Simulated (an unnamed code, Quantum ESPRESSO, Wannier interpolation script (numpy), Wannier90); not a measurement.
# HfPd: Hall conductivities by two programs, part 2 of 2

Aim: run one cell of HfPd through two programs and see how far the Hall conductivities agree.

unnamed code, and Quantum ESPRESSO with Wannier90; PBE, plane waves, spinors with spin–orbit coupling; Wannier interpolation.

So far. Step 4 (Interpolation on dense meshes): On the meshes from coarse to fine the spin Hall component z:xy at 300 K reads 347, 335 and 340 (hbar/e) S/cm. The last step changes it by about 1 %, so at the Fermi energy the sum has settled for this model. Step 5 (SCF on spinors, Quantum ESPRESSO): The run, held to time reversal, converged; its Fermi energy lies at 17.90 eV on this program's zero.

In doubt: a PseudoDojo file used here is known to give poor structures and forces (step 9), which bears on pressures, cells, forces and phonons.

## Step 9: Berry-phase sums

Level of this step: Wannier interpolation of PBE plane-wave DFT on spinors with spin-orbit coupling, PseudoDojo norm-conserving fully relativistic potentials; rigid bands, intrinsic parts (Wannier interpolation script (numpy)).

The same sums are made on Wannier90's model.

A script takes Wannier90's subspace and gauge as they are, with no iterations of its own, and reads the exact spin matrices. Pairs of states closer than 0.02 eV are damped in the spin and orbital sums (the key broadening serves the optics alone). Meshes are rounded to multiples of the Wannier mesh, and the results are averaged over the point group, which imposes its zeros and equalities. 

berry.in reads:

```
seed = w
model = wannier90
reduce_mesh = true
fermi_energy = 17.89669
temperature = 300
threads = 2
electrons = 14
meshes = 24 24 24  52 52 52  76 76 76
outer_window = 9.65 56.3
frozen_window = 9.65 20.9
broadening = 0.2
```

The run is started by

```sh
$ python berry.py berry.in
```

What it wrote:

```text
Wannier interpolation of Berry-phase quantities

 bands 74, functions 36, k-points 64 (4 4 4), neighbours 6
 states in the outer window: 66 to 72; frozen: 16 to 22
 subspace: Omega_I = 32.0521 A^2 [...]; least singular value of the projections 5.69e-02; [...]; share on the trial orbitals 0.9732
 total spread 38.7067 A^2
   n      centre (A)                     spread (A^2)
   1    0.0000    0.9073    0.0000     1.2301
   2    0.0000    0.9073    0.0000     1.2302
   3    0.0000    0.0000   -0.9072     1.2302
   4    0.0000    0.0000   -0.9073     1.2299
   5    0.9072    0.0000    0.0000     1.2303
   6   -0.9073    0.0000    0.0000     1.2301
[...]
sums are averaged over 96 operations of the point group (48 with time reversal)
 Fermi level of the model for 14 electrons at 300 K: 17.8780 eV (-19 meV from the typed one)
 model ready after 5 s

 anomalous Hall conductivity at the Fermi level (S/cm)
   mesh            T = 0: yz          zx          xy    |  T: yz          zx          xy       seconds   points summed
   24   24   24          0.0         0.0         0.0  |         0.0         0.0         0.0      16.1     13824
   52   52   52          0.0         0.0         0.0  |         0.0         0.0         0.0       6.4      5376
   76   76   76          0.0         0.0         0.0  |         0.0         0.0         0.0      16.4     14080
 mesh 24 24 24: spin Hall z:xy x:yz y:zx     388.6     388.6     388.6; orbital    3508.8    3508.8    3508.8; Nernst   0.000   0.000   0.000
 mesh 52 52 52: spin Hall z:xy x:yz y:zx     360.1     360.1     360.1; orbital    3507.7    3507.7    3507.7; Nernst   0.000   0.000   0.000
 mesh 76 76 76: spin Hall z:xy x:yz y:zx     360.1     360.1     360.1; orbital    3520.7    3520.7    3520.7; Nernst   0.000   0.000   0.000
 largest part removed by the averaging on the shifted mesh 24 24 24 (noise of model and mesh): ahc 1, shc 25, ohc 72

 at the Fermi level, T = 300 K: states below 14.001, density of states 1.704 /eV a cell
[...]
plasma energies xx yy zz (eV):    6.274    6.274    6.274
[...]
spin Hall conductivity ((hbar/e) S/cm); rows current, columns field
   x         0.0        0.0        0.0
             0.0        0.0      360.1
             0.0     -360.1        0.0
   y         0.0        0.0     -360.1
             0.0        0.0        0.0
           360.1        0.0        0.0
   z         0.0      360.1        0.0
          -360.1        0.0        0.0
             0.0        0.0        0.0
 orbital (atom-centred) Hall conductivity ((hbar/e) S/cm); rows current, columns field
   x         0.0        0.0        0.0
             0.0        0.0     3520.7
             0.0    -3520.7        0.0
   y         0.0        0.0    -3520.7
             0.0        0.0        0.0
          3520.7        0.0        0.0
   z         0.0     3520.7        0.0
         -3520.7        0.0        0.0
             0.0        0.0        0.0
[...]
done after 44 s
```

Wall time 44 s (2 threads of Arm Neoverse V2, shared host); peak memory 0.35 GiB; 86 s of CPU time.

The model follows the run's bands within 1.5 eV of the Fermi energy to 19 meV r.m.s. and 88 meV at worst, inside the 50 and 400 meV that were set as limits.

On the meshes from coarse to fine the spin Hall component z:xy at 300 K reads 389, 360 and 360 (hbar/e) S/cm. The last step changes it by under 1 %, so at the Fermi energy the sum has settled for this model.

## Step 10: The two chains compared

Potentials: PAW in the unnamed code, norm-conserving in Quantum ESPRESSO. Cutoffs 420 and 952.4 eV, self-consistent meshes 6×6×6 and 6×6×6, smearing 0.05 and 0.05 eV.

```tsv
quantity	unnamed code	Quantum ESPRESSO
spin Hall conductivity ((hbar/e) S/cm)	340	360
miss along the path near the Fermi energy, r.m.s. (eV)	0.02928	0.019
```

The runs together, line z:xy. Spin Hall conductivity, z:xy against shift of the Fermi energy, zero at the neutral filling; values in (hbar/e) S/cm:

```tsv
shift of the Fermi energy (eV)	unnamed code	Quantum ESPRESSO
-1.50	990	901
-1.40	862	939
-1.35	702	833
-1.25	488	564
-1.20	428	491
-1.10	330	380
-1.00	280	314
-0.95	268	298
-0.85	268	294
-0.75	287	320
-0.70	303	337
-0.60	343	379
-0.55	363	400
-0.45	392	432
-0.35	403	453
-0.30	406	456
-0.20	402	456
-0.10	380	425
-0.05	365	394
0.00	340	360
0.05	315	316
0.10	281	275
0.20	208	189
0.30	129	115
0.35	82.1	80
0.45	-33.2	0
0.55	-248	-116
0.60	-369	-210
0.70	-529	-473
0.75	-572	-555
0.85	-596	-573
0.95	-567	-547
1.00	-520	-518
1.10	-420	-439
1.20	-460	-387
1.25	-525	-412
1.35	-630	-527
1.40	-676	-583
1.50	-808	-686
```

## Step 11: Size in conductance quanta

The volume an atom is 18.06 Å³, and its cube root, d = 2.62 Å, serves as a length scale. One conductance quantum over that length gives (e²/h)/d = 3.874×10⁻⁵ S / 2.62×10⁻⁸ cm = 1479 S/cm. The computed 360 (ħ/e) × S/cm is 0.24 of that. For a sample with a resistivity of 50 μΩ cm (σ = 2×10⁴ S/cm, a value assumed for the example) the spin Hall angle, θ = (2e/ħ) σ_s/σ, would be 2 × 360/20000 = 3.6 %; authors who leave out the factor 2 quote half of that.

## Step 12: Results

| Property | Result |
| --- | --- |
| spin Hall conductivity, the unnamed code | 340 (hbar/e) S/cm |
| spin Hall conductivity, Quantum ESPRESSO | 360 (hbar/e) S/cm |

What this shows: The spin Hall conductivities, 340 and 360, differ by 5.6 % of the larger. Along the transition series the intrinsic spin Hall conductivity tends to be negative up to about seven s and d electrons an atom and positive beyond, following the sign of L·S. This crystal has 7, near the change of sign. Over the scan the two curves (z:xy) lie furthest apart at a shift of 0.60 eV (-369 against -210), which is 16 % of the larger curve's peak. Both models are summed by one script on like meshes, so this tests the states and the Wannier functions, not the sum. The spin operators differ too: projected for the unnamed code, exact for Quantum ESPRESSO. postw90, at 0 K, on coarse meshes and at the typed Fermi energy, gives a spin Hall component z:xy of 576 on 12×12×12; sums at 0 K on such meshes scatter, so these are rough checks. The orbital Hall values in the logs, 3386 and 3521, use the same shells but different trial orbitals. Only the intrinsic part is computed; wherever there are carriers, scattering adds side-jump and skew parts of either sign. The cell comes from a database of computed structures and need not be a phase that has been made.

[Logs and program files are shortened in this print: banners, set-up blocks, solver, clock and traceback lines can be left out without a mark of their own.]

[Logs are printed without paths, hosts, clocks, repeated set-up lines and the standing remarks that a program may print on its own settings, such as how far it seeks lower states.]

[Hosts, paths, dates, database ids (printed as entryN), source tags and the programs' standing remarks are cut or masked in the printed files.]

[Where a cell is said to come from a database of computed structures, the database is the Materials Project.]

[Lattice constants of own cells that a recipe calls measured were typed without a cited source.]

[This study's Quantum ESPRESSO runs used version 7.5.]
